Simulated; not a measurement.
## Bilayer T-TaSe2: surface electronic structure

How far below the vacuum do the levels of bilayer T-TaSe2 lie, and where along the normal do they sit? The plain 1×1 cell leaves out the charge-density wave that the real sheet forms. Spin–orbit coupling is left out of the bands unless a step names it.

Main program and level: unnamed code; DFT, LDA, plane-wave PAW, default files, scalar-relativistic.

### Step 1. Starting point

It takes space group P-3m1 (No. 164, trigonal). Conventional cell: a = 3.510 Å, b = 3.510 Å, c = 6.600 Å, α = 90.00°, β = 90.00°, γ = 120.00°. Nearest to Ta lie 6 Se at 2.60 Å. Nearest to Se lie 3 Ta at 2.60 Å. Farther neighbours and most contacts between anions are not listed.

### Step 2. The crystal that the slab is cut from

The crystal itself, as given and without relaxation, is the reference for what the surface changes.

Contents of input.yaml:

```yaml
crystal:
  lattice:
    - [3.5098476785, 0.0, 0.0]
    - [-1.7549238393, 3.039617253, 0.0]
    - [0.0, 0.0, 6.59959885]
  atoms:
    - { symbol: Ta, position: [0.0, 0.0, 0.0] }
    - { symbol: Se, position: [0.3333333333, 0.6666666667, 0.24660727] }
    - { symbol: Se, position: [0.6666666667, 0.3333333333, 0.75339273] }
kpoints:
  mp_grid: { grid: [12, 12, 6] }
scf:
  occupations: { method: fermi_dirac, width: 0.05 }
  n_extra_bands: 12
hamiltonian:
  xc: lda
  pseudopotentials: { kind: paw }
output:
  forces: true
  stress: true
  efg: { contact_densities: true }
  dos:
    projected: true
    de: 0.05
    e_range: [-30, 12]
    nscf_kmesh: { grid: [18, 18, 8] }
```

Run with:

```console
$ dft run input.yaml --threads 4 --pin off --max-ram 8192MiB --backend cpu --events-out ev --progress --plain --runs-dir out
```

Numbers of over 12 decimals in the logs are rounded to 6 here.

Output:

```text
scf.n_extra_bands = 12 over 23 filled bands (N_el = 45.0): the run solves 35 bands
Ta: output.efg is read without spin–orbit coupling, which moves field gradients at and beside such atoms by some per cent and up to a factor of two; PAW files take it under magnetization.noncollinear and magnetization.spin_orbit
Engine: dft, aarch64-unknown-linux-gnu
Pseudopotentials: kind: paw
Pseudopotential: Ta, paw, valence charge 13, recommended cutoff 420 eV (normal), Ta.paw
Pseudopotential: Se, paw, valence charge 16, recommended cutoff 420 eV (normal), Se.paw
Functional definition: SPW92
  exchange = slater_x
  correlation = pw_c
Crystal: 3 atoms, lattice volume = 70.408 Å³
Basis set: ecut = 420 eV, 1349 PW (Γ)
Bands: 35, of which v1, the nominal top of the filled ones, is band 23 counted from 1 (22 counted from 0)
Symmetry: 12 space group operations
Space group: P-3m1 (ITA 164), of the structure as read, at distance tolerance 4.1e-5 Å
k-points: 100 of 864
Non-local potential: Ta, projectors of the file, l = 0: 3, l = 1: 2, l = 2: 2, l = 3: 1
Non-local potential: Se, projectors of the file, l = 0: 2, l = 1: 2, l = 2: 3, l = 3: 1
PAW form: soft (Blöchl's): semilocal exchange-correlation on the pseudo side does not see the compensation charge
PAW frozen core: Ta, regenerated for the run's functional, and the local potential with it (the file was generated under x = pbe(κ = 0.804, μ = 0.219515), c = pbe(β = 0.066725))
PAW frozen core: Se, regenerated for the run's functional, and the local potential with it (the file was generated under x = pbe(κ = 0.804, μ = 0.219515), c = pbe(β = 0.066725))
PAW one-centre angular grid: Ta, 590 points (default); XC on 64 Gauss nodes
PAW one-centre angular grid: Se, 590 points (default); XC on 64 Gauss nodes
Initial density: superposition of atomic densities (neutral atoms: chi_scale 0, normalization atom), corrected by the library's trained network
Initial wavefunctions: pseudopotential atomic-orbital guess
Functional: x = slater, c = lda
SCF iter   1: F=—  HF=-20451.482915 eV  |F-HF|=—  |Δ(HF+E_count)|=         —  Δρ=4.65e-3  dr2=1.54e-2  ethr=1.77e-3  ⟨swp⟩=5.7  Hψ=15397  notcnv=0  defer=85
preconditioner: auto → LDOS  [metal: Δε(μ)=0.040 eV  Ē_g=12.426 eV  σ=0.050 eV  W_gap=0.19  n_scr=22 (ndim 8)  ℏωp=18.2 eV  f_vac=0.097  D(μ)=1.62/eV (n_scr^D=4)  β→1.0]
SCF iter   2: F=—  HF=-20451.480203 eV  |F-HF|=—  |Δ(HF+E_count)|=   2.71e-3  Δρ=9.11e-4  dr2=5.71e-4  ethr=3.41e-5  ⟨swp⟩=2.7  Hψ=6501  notcnv=0  defer=463
SCF iter   3: F=—  HF=-20451.480038 eV  |F-HF|=—  |Δ(HF+E_count)|=   1.65e-4  Δρ=4.86e-4  dr2=5.24e-4  ethr=1.27e-6  ⟨swp⟩=2.0  Hψ=5094  notcnv=0  defer=463
SCF iter   4: F=—  HF=-20451.479894 eV  |F-HF|=—  |Δ(HF+E_count)|=   1.43e-4  Δρ=1.54e-4  dr2=3.83e-5  ethr=1.17e-6  ⟨swp⟩=2.7  Hψ=5135  notcnv=0  defer=463
SCF iter   5: F=—  HF=-20451.479880 eV  |F-HF|=—  |Δ(HF+E_count)|=   1.42e-5  Δρ=3.70e-5  dr2=2.38e-6  ethr=8.50e-8  ⟨swp⟩=2.0  Hψ=5053  notcnv=0  defer=463
SCF iter   6: F=-20451.479880 eV  HF=-20451.479880 eV  |F-HF|=4.81e-8  |Δ(HF+E_count)|=   6.02e-7  Δρ=7.71e-6  dr2=6.41e-8  ethr=2.22e-10  ⟨swp⟩=7.8  Hψ=19595  notcnv=0
SCF 1 converged in 6 iterations: F = -20451.479880 eV  dr2 = 6.41e-8
  greatest PAW one-centre occupation: 1.000 electrons in one spin orbital (limit 2), on the Ta atom at site 0 (counted from 0), in its partial waves of l = 0
NSCF: frozen V_eff on 266 k-points
SCF converged after 6 iterations
Free energy (F): -20451.479880 eV
Harris-Foulkes:  -20451.479880 eV  (|F-HF|=4.81e-8)
Internal energy: -20451.466454 eV  (E = F + TS)
E sigma→0 (E₀):  -20451.473167 eV
Entropy (-TS):   -0.013425 eV (-4.475 meV/atom)
Fermi energy:    10.398420 eV
--- Per-component energies (eV) ---
  E_band       = -936.760751
  E_kinetic    = 603.661718
  E_local      = -6022.600470  (includes V_loc(G=0)·N_el)
  E_nonlocal   = -1158.402870
  E_hartree    = 2866.365132
  E_xc         = -424.039552
  E_vxc        = -401.094498  (∫ρ·V_xc dr)
  E_paw        = -11802.656028  (= ΣΔE_a)
  E_vpaw       = 308.955453  (= ΣTr[D̂ρ^β])
  E_aug_tail   = -0.001023  (compensation charges beyond the density's cutoff)
  E_ewald      = -4518.486989
  E_core_change = 4.693627  (= ΣΔE_core)
  E_smearing   = -0.013425  (= −TS)
  E_closure    = 0.000000  (closes the sum)
  Σ components = -20451.479880   (vs F -20451.479880, Δ=0.00e0)
--- Forces (eV/Å), atoms counted from 1 ---
  atom   1  Ta     0.00000000     0.00000000     0.00000000
  atom   2  Se     0.00000000     0.00000000    -0.22913341
  atom   3  Se    -0.00000000    -0.00000000     0.22913341
  max |Σ_I F_I| component: 1.16e-18 eV/Å
--- Stress (GPa, compression-positive) ---
       -5.665009      -0.000000       0.000000
       -0.000000      -5.665009       0.000000
        0.000000       0.000000      -3.654167
  P = ⅓ Tr σ = -4.9947 GPa (-49.947 kbar)
--- PAW observables at the nuclei: V_zz in 10²¹ V/m², potentials from the cell's mean, atoms counted from 1 ---
  atom   1  Ta V_zz =   -19.243772   η = 0.0000   by run symmetry: allowed
            electrostatic potential = -14487.747919 V   contact ρ = 8123664.311154 e/Å³
  atom   2  Se V_zz =    -2.671695   η = 0.0000   by run symmetry: allowed
            electrostatic potential = -4713.160099 V   contact ρ = 261629.600719 e/Å³
  atom   3  Se V_zz =    -2.671695   η = 0.0000   by run symmetry: allowed
            electrostatic potential = -4713.160099 V   contact ρ = 261629.600719 e/Å³
--- Band table (eV; the first three rows and the last of 100) ---
  k-point 0: bands = [... 19 lower, 9.1115, 10.2826, 10.2826, 10.3052, 10.5162, 10.5162, 14.2563, 14.2563, ... 8 higher]
  k-point 1: bands = [... 19 lower, 8.5238, 10.2589, 10.2589, 10.5138, 10.5138, 10.6477, 14.3119, 14.3119, ... 8 higher]
  k-point 2: bands = [... 19 lower, 7.6342, 10.2125, 10.2125, 10.5088, 10.5088, 10.9712, 14.4250, 14.4250, ... 8 higher]
  k-point 99: bands = [... 19 lower, 6.9424, 7.1924, 7.1924, 11.5972, 11.6001, 11.6001, 14.8209, 14.8209, ... 8 higher]
```

The job ended after 9.1 s (4 threads of Arm Neoverse V2, shared host; peak memory 0.57 GiB).

The column dr2 measures how far the density is from self-consistency, as an energy; F and HF (Harris–Foulkes) agree once it is small.

This step gave:

```
free energy                                    : -20451.4799 eV
energy at zero smearing                        : -20451.4732 eV
smearing term TS                               : 0.01343 eV
Fermi energy                                   : 10.40 eV
symmetry operations                            : 12
pressure                                       : -4.995 GPa
zero of energy                                 : Fermi level
share of occupied states in no projected shell : 0.0095 of the occupied states in the window
DOS at the Fermi level                         : 1.904 states/eV/cell
```

Maxima picked by a test of local sharpness, so broad peaks and shoulders can be missing; peaks within 0.45 eV of a curve's cut are left out. Valence peaks, by row:

```
photon energy (eV)  binding energy (eV)  height (% of the maximum within 13 eV)  main shell  its share (%)
              21.2                  4.8                                   60.43       Se 4p          58.14
              21.2                  3.8                                    76.5       Ta 5d          54.41
              21.2                 3.35                                     100       Ta 5d          56.97
              21.2                 0.15                                   45.53       Ta 5d          85.09
               100                13.15                                   100.2       Se 4s          89.41
               100                  4.8                                   62.44       Se 4p           58.2
               100                  3.8                                   77.68       Ta 5d          48.01
               100                 3.35                                     100       Ta 5d          51.04
               100                 0.15                                   42.53       Ta 5d          81.59
              1487                13.15                                   75.22       Se 4s          86.75
              1487                  4.8                                   64.34       Se 4p          63.58
              1487                  3.8                                   77.89       Se 4p          51.98
              1487                 3.35                                     100       Se 4p          49.98
              1487                 0.15                                   40.19       Ta 5d          78.78
              5950                13.15                                   110.6       Se 4s          91.91
              5950                  4.8                                   50.18       Se 4p          56.26
              5950                  3.8                                   61.63       Ta 5d          45.73
              5950                 3.35                                   78.61       Ta 5d          49.05
              5950                 0.15                                   32.79       Ta 5d          79.96
              9252                13.15                                   110.5       Se 4s           93.7
              9252                  4.8                                   37.82       Se 4p          54.23
              9252                  3.8                                      46       Se 4p          44.11
              9252                 3.35                                   58.15       Ta 5d          47.04
              9252                 0.15                                   23.74       Ta 5d          78.33
```

The spectra weight each projected shell by its atomic cross section (Dirac–Hartree–Slater) and angular factor, for linear light with the analyser at 54.7° from the polarisation. Broadening, on top of any smearing of the DOS itself: a Gaussian of 0.15 eV and a Lorentzian of 0.05 eV plus 0.05 times the binding energy (full widths), Fermi edge at 300 K. The files freeze Ta 4f, so the spectra stop above those lines. Curves are cut 10 eV under the photon energy, above any shell that the free atom's threshold puts out of reach, or at the lower edge of the window: 11.2 eV at 21.2 eV, 16.1 eV at 100 eV, 16.1 eV at 1486.7 eV, 16.1 eV at 5950 eV and 16.1 eV at 9251.7 eV. Dipole terms alone, which is rough above 3 keV; no background, satellites or final-state effects.

Share of each shell in the spectrum's area (%), by photon energy:

```
shell  21.2 eV  100 eV  1486.7 eV  5950 eV  9251.7 eV
Ta 6s      0.0     0.8        1.0      2.2        3.1
Ta 5d     51.5    32.7       32.4     27.3       22.7
Se 4s      0.0    33.4       26.4     41.9       49.9
Se 4p     48.4    32.9       40.2     28.3       24.0
```

At this lattice the functional leaves a pressure of -5.0 GPa, which narrows the bands against the functional's own equilibrium. At the Fermi level the DOS is 1.90 states/eV a cell, and on the broadened curves Ta 5d holds 72 % of the total there.

### Step 3. Relaxation

System of this step: TaSe2. The cell holds 6 atoms: 4 Se and 2 Ta. Its edges and angles: a = 3.510 Å, b = 3.510 Å, c = 24.855 Å, α = 90.0°, β = 90.0°, γ = 120.0°. It derives from TaSe2. How the cell was made: sheets cut from a layered crystal; 2 sheets. Regions: L1, 1 atom (1 Se); L2, 1 atom (1 Ta); L3, 1 atom (1 Se); rest, 3 atoms (2 Se and 1 Ta). Vacuum lies along c.

The cut or typed positions aren't at rest, and spectra shift with geometry, so the relaxation comes first. A dispersion term is on, which sets the spacing of the sheets. Its parameters are those fitted for PBE, a rough choice beside LDA, which binds strongly by itself.

Contents of input.yaml:

```yaml
crystal:
  lattice:
    - [3.509847679, 0.0, 0.0]
    - [-1.754923839, 3.039617253, 0.0]
    - [0.0, 0.0, 24.854616961]
  atoms:
    - { symbol: Se, position: [0.333333333, 0.666666667, 0.698245199] }
    - { symbol: Ta, position: [0.0, 0.0, 0.632764043] }
    - { symbol: Se, position: [0.666666667, 0.333333333, 0.567282886] }
    - { symbol: Se, position: [0.333333333, 0.666666667, 0.432717114] }
    - { symbol: Ta, position: [0.0, 0.0, 0.367235957] }
    - { symbol: Se, position: [0.666666667, 0.333333333, 0.301754801] }
kpoints:
  mp_grid: { grid: [12, 12, 1] }
scf:
  occupations: { method: fermi_dirac, width: 0.05 }
  n_extra_bands: 8
hamiltonian:
  xc: lda
  pseudopotentials: { kind: paw }
  dispersion: d3bj
output:
  forces: true
  write_potential: true
  volumetric_format: []
relax:
  f_tol: 0.03
  max_steps: 45
```

Output:

```text
Warning: the engine holds no damping parameters fitted to this dispersion correction and functional, so the run takes those fitted to pbe (hamiltonian.dispersion, under Limitations)
[...]
Crystal: 6 atoms, lattice volume = 265.164 Å³
Basis set: ecut = 420 eV, 5165 PW (Γ)
Bands: 53, of which v1, the nominal top of the filled ones, is band 45 counted from 1 (44 counted from 0)
Symmetry: 12 space group operations
[...]
k-points: 19 of 144
[...]
SCF iter   1: F=—  HF=-40904.983684 eV  |F-HF|=—  |Δ(HF+E_count)|=         —  Δρ=3.64e-3  dr2=5.84e-2  ethr=1.77e-3  ⟨swp⟩=7.9  Hψ=3745  notcnv=0  defer=5
[...]
SCF iter   6: F=-40904.973099 eV  HF=-40904.973099 eV  |F-HF|=3.08e-7  |Δ(HF+E_count)|=   2.08e-6  Δρ=7.46e-6  dr2=4.44e-7  ethr=1.35e-8  ⟨swp⟩=9.7  Hψ=8368  notcnv=0
SCF 1 converged in 6 iterations: F = -40904.973099 eV  dr2 = 4.44e-7
[...]
relax step   1: F+E_penalty+E_count = -40904.97309857 eV  Δ(F+E_penalty+E_count) = +0.000e0 eV  max|allowed force component| = 4.605e-1 eV/Å  Δτ_max = 0.0000 Å  (6 SCF iters, dr2 threshold 2.25e-5 eV, accepted)
[...]
iter 1 solved again at ethr=2.21e-4 eV; its pass at ethr=3.10e-3 eV (dr2=1.99e-1 eV) is discarded
[...]
SCF iter   5: F=-40905.043015 eV  HF=-40905.043021 eV  |F-HF|=5.89e-6  |Δ(HF+E_count)|=   5.02e-6  Δρ=3.80e-5  dr2=9.87e-6  ethr=1.47e-8  ⟨swp⟩=13.4  Hψ=10185  notcnv=0
SCF 2 converged in 5 iterations: F = -40905.043015 eV  dr2 = 9.87e-6
relax step   2: F+E_penalty+E_count = -40905.04301508 eV  Δ(F+E_penalty+E_count) = -6.992e-2 eV  max|allowed force component| = 6.121e-1 eV/Å  Δτ_max = 0.1945 Å  (5 SCF iters, dr2 threshold 1.33e-5 eV, accepted)
[...]
SCF iter   5: F=-40905.176281 eV  HF=-40905.176283 eV  |F-HF|=1.98e-6  |Δ(HF+E_count)|=   2.02e-6  Δρ=3.32e-5  dr2=5.41e-6  ethr=2.60e-8  ⟨swp⟩=12.7  Hψ=9952  notcnv=0
SCF 3 converged in 5 iterations: F = -40905.176281 eV  dr2 = 5.41e-6
relax step   3: F+E_penalty+E_count = -40905.17628144 eV  Δ(F+E_penalty+E_count) = -1.333e-1 eV  max|allowed force component| = 1.238e-1 eV/Å  Δτ_max = 0.1943 Å  (5 SCF iters, dr2 threshold 2.34e-5 eV, accepted)
[...]
relax step   4: F+E_penalty+E_count = -40905.21174935 eV  Δ(F+E_penalty+E_count) = -3.547e-2 eV  max|allowed force component| = 1.847e-1 eV/Å  Δτ_max = 0.1936 Å  (7 SCF iters, dr2 threshold 9.58e-7 eV, accepted)
[...]
relax step   5: F+E_penalty+E_count = -40905.21875600 eV  Δ(F+E_penalty+E_count) = -7.007e-3 eV  max|allowed force component| = 2.560e-2 eV/Å  Δτ_max = 0.0440 Å  (5 SCF iters, dr2 threshold 2.13e-6 eV, accepted)
[...]
SCF iter   3: F=-40905.218757 eV  HF=-40905.218757 eV  |F-HF|=6.98e-10  |Δ(HF+E_count)|=   1.08e-7  Δρ=1.40e-6  dr2=5.58e-9  ethr=1.11e-10  ⟨swp⟩=8.2  Hψ=7615  notcnv=0
SCF 6 converged in 3 iterations: F = -40905.218757 eV  dr2 = 5.58e-9
relax step   6: F+E_penalty+E_count = -40905.21875666 eV  Δ(F+E_penalty+E_count) = -6.608e-7 eV  max|allowed force component| = 2.543e-2 eV/Å  Δτ_max = 0.0000 Å  (3 SCF iters, accepted)
NSCF: frozen V_eff on 19 k-points
the band table was solved once a step of the walk had ended and its energy, with any forces and stress, was formed, with the checks that follow a solve (4767 applications of the Hamiltonian). They found nothing against the state; the energy, forces and stress were not computed again (output.eigenvalues in the input reference)
WARN: The output density's exchange-correlation potential varies sharply where the density is thin. Do not read a vacuum level from v_tot or v_xc, or from such a field of the output density. On a cell that repeats whose density bears no net charge and no dipole along the vacuum's axis use v_es (v_loc + v_h of the components); under efield.dipole_correction with no amplitude use v_es + v_field, which holds any externa [...]
SCF converged after 3 iterations
Free energy (F): -40905.218757 eV
[...]
Internal energy: -40905.188857 eV  (E = F + TS)
E sigma→0 (E₀):  -40905.203807 eV
Entropy (-TS):   -0.029900 eV (-4.983 meV/atom)
Fermi energy:    3.200116 eV
[...]
--- Forces (eV/Å), atoms counted from 1 ---
  atom   1  Se     0.00000000    -0.00000000     0.00791664
  atom   2  Ta    -0.00000000     0.00000000    -0.02137918
  atom   3  Se    -0.00000000     0.00000000     0.02543141
  atom   4  Se     0.00000000    -0.00000000    -0.02543141
  atom   5  Ta     0.00000000    -0.00000000     0.02137918
  atom   6  Se    -0.00000000     0.00000000    -0.00791664
  max |Σ_I F_I| component: 1.39e-17 eV/Å
--- Band table (eV; the first three rows and the last of 19) ---
  k-point 0: bands = [... 41 lower, 2.7768, 3.0222, 3.0222, 3.2342, 3.2342, 3.2613, 3.2613, 3.4025, ... 4 higher]
  k-point 1: bands = [... 41 lower, 2.0615, 2.2546, 2.4720, 3.2660, 3.3554, 3.7525, 3.8264, 3.8430, ... 4 higher]
  k-point 2: bands = [... 41 lower, 1.6938, 1.9321, 1.9946, 3.0198, 3.1539, 4.2124, 4.2900, 4.3995, ... 4 higher]
  k-point 18: bands = [... 41 lower, 0.0463, 0.0463, 0.2370, 4.2591, 4.3053, 4.4632, 4.4632, 4.9932, ... 4 higher]
--- Relaxed structure (6 steps of the walk, 6 accepted, 0 SCFs on fresh bases) ---
  F+E_penalty+E_count = -40905.21875666 eV   max|allowed force component| = 2.543e-2 eV/Å
  atoms:
    - { symbol: Se, position: [0.333333, 0.666667, 0.678779] }
    - { symbol: Ta, position: [-8.25707756021997e-18, 0, 0.614573] }
    - { symbol: Se, position: [0.666667, 0.333333, 0.550689] }
    - { symbol: Se, position: [0.333333, 0.666667, 0.449311] }
    - { symbol: Ta, position: [8.257077560219953e-18, 0, 0.385427] }
    - { symbol: Se, position: [0.666667, 0.333333, 0.321221] }
```

Run time: 16 s. Hardware: 4 threads; peak memory 0.72 GiB; 62 s of CPU time.

The steps of the relaxation:

```
step  energy less that of the first step (eV)  largest force component (eV/Å)
   1                                   0.0000                          0.4605
   2                                  -0.0699                          0.6121
   3                                  -0.2032                          0.1238
   4                                  -0.2386                          0.1847
   5                                  -0.2457                          0.0256
   6                                  -0.2457                          0.0254
```

Forces are held to the 12 operations that the run works with; a distortion that breaks them can't arise in this run.

The atoms that moved most (Å):

```
atom     dx     dy      dz  length
 Se6  0.000  0.000   0.484   0.484
 Se1  0.000  0.000  -0.484   0.484
 Ta2  0.000  0.000  -0.452   0.452
 Ta5  0.000  0.000   0.452   0.452
 Se4  0.000  0.000   0.412   0.412
 Se3  0.000  0.000  -0.412   0.412
```

The relaxed structure:

```xyz
6
Lattice="3.5098 0.0000 0.0000 -1.7549 3.0396 0.0000 0.0000 0.0000 24.8546" Properties=species:S:1:pos:R:3
Se    0.0000    2.0264   16.8708
Ta    0.0000    0.0000   15.2750
Se    1.7549    1.0132   13.6872
Se    0.0000    2.0264   11.1675
Ta    0.0000    0.0000    9.5796
Se    1.7549    1.0132    7.9838
```

Numbers from this step:

```
free energy               : -40905.2188 eV
energy at zero smearing   : -40905.2038 eV
smearing term TS          : 0.02990 eV
Fermi energy              : 3.200 eV
work function, upper face : 5.000 eV
work function, lower face : 5.000 eV
```

The relaxation ends 41 meV an atom lower, with a largest force component of 0.025 eV/Å.

(Continued in part 2 of 4.)

[Logs are printed without paths, hosts, clocks, repeated set-up lines and the standing remarks that a program may print on its own settings, such as how far it seeks lower states.]

[Hosts, paths, dates, database ids (printed as entryN), source tags and the programs' standing remarks are cut or masked in the printed files.]

[Maps of the electrostatic potential energy from the program leave out the sawtooth potential of an applied field or a dipole correction, so their vacuum need not be flat; work functions include it.]
